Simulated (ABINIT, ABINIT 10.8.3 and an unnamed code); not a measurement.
# Rb2LiAlF6 (Fm-3m): one GW calculation in two programs

Wanted: a cross-check of GW on Rb2LiAlF6 (Fm-3m) between programs and kinds of potentials.

Calculated with ABINIT 10.8.3 and the unnamed code; PBEsol and many-body steps on it, plane waves.

This is a report of a sequence of runs, with most program output left out.

### Step 1. Starting point

The structure is cubic, space group Fm-3m (No. 225). The conventional cell has a = 8.228 Å, b = 8.228 Å, c = 8.228 Å, α = 90.00°, β = 90.00°, γ = 90.00°. Rb has 12 F at 2.92 Å nearest. Li has 6 F at 2.26 Å nearest. Al has 6 F at 1.86 Å nearest. Nearest to F lie 1 Al at 1.86 Å and 1 Li at 2.26 Å and 4 Rb at 2.92 Å. Farther neighbours and most contacts between anions are not listed.

The cell and positions are those that the Materials Project relaxed with its own functionals (PBE, PBE+U or r2SCAN), kept fixed.

### Step 2. Empty states on the mesh, 2×2×2 mesh, 283 bands

This step: ABINIT 10.8.3; DFT, PBEsol, plane waves, norm-conserving pseudopotentials.

The sums over transitions need many empty states on a uniform mesh; this step solves for them.

run.abi reads:

```
acell 3*1.0 Angstrom
rprim 
  0.000000000000 4.113943000000 4.113943000000
  4.113943000000 0.000000000000 4.113943000000
  4.113943000000 4.113943000000 -0.000000000000
ntypat 4
znucl 37 3 13 9
natom 10
typat 1 1 2 3 4 4 4 4 4 4
xred 
  0.750000000000 0.750000000000 0.750000000000
  0.250000000000 0.250000000000 0.250000000000
  0.500000000000 0.500000000000 0.500000000000
  0.000000000000 0.000000000000 0.000000000000
  0.774175000000 0.225825000000 0.225825000000
  0.225825000000 0.225825000000 0.774175000000
  0.225825000000 0.774175000000 0.774175000000
  0.225825000000 0.774175000000 0.225825000000
  0.774175000000 0.225825000000 0.774175000000
  0.774175000000 0.774175000000 0.225825000000
pp_dirpath "pseudos"
pseudos "Rb.upf, Li.upf, Al.upf, F.upf"
ecut 36
ngkpt 2 2 2
nshiftk 1
shiftk 0 0 0
kptopt 1
chksymbreak 0
iscf -2
irdden 1
istwfk *1
nband 283
nbdbuf 24
tolwfr 1e-09
nstep 60
prtvol 0
indata_prefix "in"
outdata_prefix "out"
tmpdata_prefix "tmp"
```

Command:

```console
$ OMP_NUM_THREADS=1 mpirun -n 4 abinit run.abi > log
```

Hardware: 4 MPI ranks of Arm Neoverse V1, shared host.

Numbers from this step:

- gap: 7.106 eV
- k of the valence top: 0, 0, 0
- k of the conduction bottom: 0, 0, 0
- least direct gap: 7.106 eV
- k points computed: 3
- lowest point of the top converged band, above the valence top: 76.0221 eV

On this mesh the gap is 7.106 eV.

The density comes from a self-consistent run that is not shown.

### Step 3. Screening, 2×2×2 mesh, 125 bands, screening to 114.3 eV

The RPA dielectric matrix is built and inverted for each q.

This step: RPA screening on PBEsol, plane waves, norm-conserving pseudopotentials.

Changes to run.abi since step 2:

```diff
@@ -28,10 +28,11 @@
 chksymbreak 0
-iscf -2
-irdden 1
 istwfk *1
-nband 283
-nbdbuf 24
-tolwfr 1e-09
-nstep 60
-prtvol 0
+occopt 1
+irdwfk 1
+optdriver 3
+nband 125
+ecuteps 4.2
+inclvkb 2
+awtr 1
+symchi 1
 indata_prefix "in"
```

Numbers from this step:

- ε∞ with local fields, on this mesh, along the program's q direction: 2.080
- the same without local fields: 2.260
- plasma frequency: 25.56 eV
- plane waves in the screening matrix: 387

Local fields lower ε∞ by 8 %. On a Γ-centred mesh this coarse the value itself is usually too large, while a short band sum pulls it down.

### Step 4. ABINIT, norm-conserving, Godby-Needs plasmon pole

The self-energy is evaluated for the states that the input lists, and the levels follow from it, in one-shot runs by the linearised quasiparticle equation.

This step: G0W0 on PBEsol, plane waves, norm-conserving pseudopotentials.

Changes to run.abi since step 3:

```diff
@@ -31,8 +31,15 @@
 irdwfk 1
-optdriver 3
+optdriver 4
 nband 125
+gwcalctyp 0
+ecutsigx 36
+symsigma 1
+nkptgw 1
+kptgw 
+  0.0000000000 0.0000000000 0.0000000000
+bdgw 
+  31 37
 ecuteps 4.2
-inclvkb 2
-awtr 1
-symchi 1
+irdscr 1
+ppmodel 1
 indata_prefix "in"
```

This step gave:

* G0W0 gap on the points computed: 10.91 eV
* starting gap on the mesh: 7.106 eV
* k of the valence top: 0, 0, 0
* k of the conduction bottom: 0, 0, 0
* Z at the valence top: 0.821
* Z at the conduction bottom: 0.897
* least direct G0W0 gap on the computed points: 10.91 eV

The gap on the mesh goes from 7.11 eV to 10.91 eV, a correction of +3.81 eV.

### Step 5. Screening, 2×2×2 mesh, 125 bands, screening to 114.3 eV

This step: RPA screening on PBEsol, plane waves, norm-conserving pseudopotentials.

Changes to run.abi since step 4:

```diff
@@ -31,15 +31,14 @@
 irdwfk 1
-optdriver 4
+optdriver 3
 nband 125
-gwcalctyp 0
-ecutsigx 36
-symsigma 1
-nkptgw 1
-kptgw 
-  0.0000000000 0.0000000000 0.0000000000
-bdgw 
-  31 37
 ecuteps 4.2
-irdscr 1
-ppmodel 1
+inclvkb 2
+awtr 1
+symchi 1
+gwcalctyp 2
+nfreqre 16
+freqremax 40 eV
+nfreqim 8
+spmeth 1
+nomegasf 120
 indata_prefix "in"
```

Hardware: 4 MPI ranks.

Numbers from this step:

```
ε∞ with local fields, on this mesh, along the program's q direction : 2.081
the same without local fields                                       : 2.260
plasma frequency                                                    : 25.56 eV
plane waves in the screening matrix                                 : 387
```

### Step 6. ABINIT, norm-conserving, contour deformation

This step: G0W0 on PBEsol, plane waves, norm-conserving pseudopotentials.

Changes to run.abi since step 5:

```diff
@@ -31,14 +31,14 @@
 irdwfk 1
-optdriver 3
+optdriver 4
 nband 125
+gwcalctyp 2
+ecutsigx 36
+symsigma 1
+nkptgw 1
+kptgw 
+  0.0000000000 0.0000000000 0.0000000000
+bdgw 
+  31 37
 ecuteps 4.2
-inclvkb 2
-awtr 1
-symchi 1
-gwcalctyp 2
-nfreqre 16
-freqremax 40 eV
-nfreqim 8
-spmeth 1
-nomegasf 120
+irdscr 1
 indata_prefix "in"
```

This step gave:

```yaml
g0w0_gap_on_the_points_computed: 10.90 eV
starting_gap_on_the_mesh: 7.106 eV
k_of_the_valence_top: 0, 0, 0
k_of_the_conduction_bottom: 0, 0, 0
z_at_the_valence_top: 0.811
z_at_the_conduction_bottom: 0.893
least_direct_g0w0_gap_on_the_computed_points: 10.90 eV
```

Against G0W0 in ABINIT (2×2×2 mesh, 125 bands, screening to 114.3 eV, Godby-Needs plasmon pole), the gap moves by −0.013 eV.

### Step 7. The unnamed code, norm-conserving, Godby-Needs plasmon pole

This step: unnamed code; G0W0 on PBEsol, plane waves, norm-conserving pseudopotentials.

Now the one-shot GW correction: screening in the RPA, then the self-energy of the levels asked for.

input.yaml reads:

```yaml
crystal:
  lattice:
    - [0.0, 4.113943, 4.113943]
    - [4.113943, 0.0, 4.113943]
    - [4.113943, 4.113943, 0.0]
  atoms:
    - { symbol: Rb, position: [0.75, 0.75, 0.75] }
    - { symbol: Rb, position: [0.25, 0.25, 0.25] }
    - { symbol: Li, position: [0.5, 0.5, 0.5] }
    - { symbol: Al, position: [0.0, 0.0, 0.0] }
    - { symbol: F, position: [0.774175, 0.225825, 0.225825] }
    - { symbol: F, position: [0.225825, 0.225825, 0.774175] }
    - { symbol: F, position: [0.225825, 0.774175, 0.774175] }
    - { symbol: F, position: [0.225825, 0.774175, 0.225825] }
    - { symbol: F, position: [0.774175, 0.225825, 0.774175] }
    - { symbol: F, position: [0.774175, 0.774175, 0.225825] }
kpoints:
  mp_grid: { grid: [2, 2, 2] }
hamiltonian:
  xc: pbesol
  pseudopotentials: { kind: nc, accuracy: standard }
scf:
  occupations: { method: fixed }
gw:
  n_empty_bands: 92
  ecut_chi: 114.29
  qp_bands: [v2, c2]
  qp_kpoints: [[0.0, 0.0, 0.0]]
  screening: { model: godby_needs }
  pair_densities: pseudo
  plasmon_pole_fit_frequency: 25.5639
basis:
  ecutwfc: 979.61
```

Command:

```console
$ dft run input.yaml --threads 4 --pin off --max-ram 7372MiB --backend cpu --events-out ev --progress --plain --runs-dir out
```

Wall time 6.3 s (4 threads); peak memory 0.77 GiB; 23 s of CPU time.

Numbers from this step:

```yaml
g0w0_gap_on_the_points_computed: 11.07 eV
starting_gap_on_the_mesh: 7.102 eV
z_at_the_valence_top: 0.8155
z_at_the_conduction_bottom: 0.8907
k_of_the_valence_top: 0, 0, 0
k_of_the_conduction_bottom: 0, 0, 0
gap_by_the_linearised_equation: 11.12 eV
```

Against G0W0 in ABINIT (2×2×2 mesh, 125 bands, screening to 114.3 eV, Godby-Needs plasmon pole), the gap moves by +0.164 eV.

### Step 8. The unnamed code, PAW, contour deformation

This step: G0W0 on PBEsol, plane waves, PAW.

Changes to input.yaml since step 7:

```diff
@@ -20,3 +20,2 @@
   xc: pbesol
-  pseudopotentials: { kind: nc, accuracy: standard }
 scf:
@@ -28,6 +27,2 @@
   qp_kpoints: [[0.0, 0.0, 0.0]]
-  screening: { model: godby_needs }
-  pair_densities: pseudo
-  plasmon_pole_fit_frequency: 25.5639
-basis:
-  ecutwfc: 979.61
+  screening: { model: contour_deformation }
```

It took 3.3 s on 4 threads; peak memory 0.45 GiB.

Numbers from this step:

| Quantity | Value |
| --- | --- |
| G0W0 gap on the points computed | 11.05 eV |
| starting gap on the mesh | 7.087 eV |
| Z at the valence top | 0.8024 |
| Z at the conduction bottom | 0.8863 |
| k of the valence top | 0, 0, 0 |
| k of the conduction bottom | 0, 0, 0 |
| gap by the linearised equation | 11.11 eV |

Against G0W0 in ABINIT (2×2×2 mesh, 125 bands, screening to 114.3 eV, contour deformation), the gap moves by +0.156 eV.

### Step 9. The unnamed code, norm-conserving, contour deformation

This step: G0W0 on PBEsol, plane waves, norm-conserving pseudopotentials.

Changes to input.yaml since step 8:

```diff
@@ -20,2 +20,3 @@
   xc: pbesol
+  pseudopotentials: { kind: nc, accuracy: standard }
 scf:
@@ -28 +29,4 @@
   screening: { model: contour_deformation }
+  pair_densities: pseudo
+basis:
+  ecutwfc: 979.61
```

Wall time 6.7 s (4 threads); peak memory 0.77 GiB.

This step gave:

```
G0W0 gap on the points computed : 11.04 eV
starting gap on the mesh        : 7.102 eV
k of the valence top            : 0, 0, 0
k of the conduction bottom      : 0, 0, 0
gap by the linearised equation  : 11.10 eV
```

Against G0W0 in ABINIT (2×2×2 mesh, 125 bands, screening to 114.3 eV, contour deformation), the gap moves by +0.142 eV.

### Step 10. The runs together

Times are wall times on the hardware named with each run, good to a factor of about two.

```
                                              run   mesh  bands  screening cutoff (eV)  DFT gap (eV)  gap on the mesh (eV)  direct (eV)  ε∞ used   time
ABINIT, norm-conserving, Godby-Needs plasmon pole  2×2×2    125                  114.3         7.106                10.911       10.911     2.08      -
     ABINIT, norm-conserving, contour deformation  2×2×2    125                  114.3         7.106                10.898       10.898     2.08      -
unnamed code, norm-conserving, Godby-Needs plasmon pole  2×2×2    125                 114.29         7.102                11.075            -     2.09  6.3 s
                unnamed, PAW, contour deformation  2×2×2    125                 114.29         7.087                11.054            -     2.09  3.3 s
    unnamed, norm-conserving, contour deformation  2×2×2    125                 114.29         7.102                11.040            -     2.09  6.7 s
```

### Step 11. Summary of results

```json
{
 "ABINIT, norm-conserving, Godby-Needs plasmon pole": "10.911 eV",
 "ABINIT, norm-conserving, contour deformation": "10.898 eV",
 "unnamed code, norm-conserving, Godby-Needs plasmon pole": "11.075 eV",
 "unnamed code, PAW, contour deformation": "11.054 eV",
 "unnamed code, norm-conserving, contour deformation": "11.040 eV",
 "known limits": "not at the basis limit; no spin-orbit coupling; coarse k mesh"
}
```

What this shows: unnamed code, norm-conserving, Godby-Needs plasmon pole lies +0.164 eV from ABINIT, norm-conserving, Godby-Needs plasmon pole; the starts differ by −0.004 eV and the shifts by +0.168 eV. The unnamed code solves the quasiparticle equation for its root while ABINIT linearises it; linearised, the unnamed code gives 11.117 eV, +0.206 eV from ABINIT. The unnamed code, PAW, contour deformation lies +0.156 eV from ABINIT, norm-conserving, contour deformation; the starts differ by −0.019 eV and the shifts by +0.175 eV. The unnamed code solves the quasiparticle equation for its root while ABINIT linearises it; linearised, the unnamed code gives 11.112 eV, +0.214 eV from ABINIT. The unnamed code, norm-conserving, contour deformation lies +0.142 eV from ABINIT, norm-conserving, contour deformation; the starts differ by −0.004 eV and the shifts by +0.147 eV. The unnamed code solves the quasiparticle equation for its root while ABINIT linearises it; linearised, the unnamed code gives 11.101 eV, +0.203 eV from ABINIT. Rows with PAW differ in potentials and in the treatment of core-valence exchange; only pairs with norm-conserving files and the same frequency model test the programs themselves. The unnamed code builds its density on the GW mesh itself and its time holds the whole chain; ABINIT read a density from a denser mesh. Bands and cutoff are finite, so the gap is not at the basis limit. The miss can reach some tenths of an eV and take either sign; the mesh is an error of its own. In the G0W0 runs levels were corrected at 1 k point alone, so a gap called «on the mesh» is the least over those, and an edge elsewhere would be missed. The 2×2×2 mesh is coarse for this cell (its supercell is 12 Å along the shortest edge). The RPA ε∞ on it, from the PBEsol start, is 2.09; such meshes misread the long-range screening, most where the gap is narrow. The many-body steps are scalar-relativistic: spin-orbit coupling is not in them.

[Paths, hosts, dates, memory and timing lines, banners, echoed tables and standing remarks are left out of the program output.]

[Logs are printed without paths, hosts, clocks, repeated set-up lines and the standing remarks that a program may print on its own settings, such as how far it seeks lower states.]

[Runs of the session that timed out or met a known fault of the program may be left out.]

[Hosts, paths, dates, database ids (printed as entryN), source tags and the programs' standing remarks are cut or masked in the printed files.]

[G0W0 gaps are taken among the corrected bands and points alone; a level outside them can change the order at an edge.]

[Where the unnamed code stands beside ABINIT at settings called matched, ABINIT's density can come from a denser mesh and the files from another edition; pairs whose starting gaps differed by over 0.03 eV were left out, so agreement reads better than it is.]
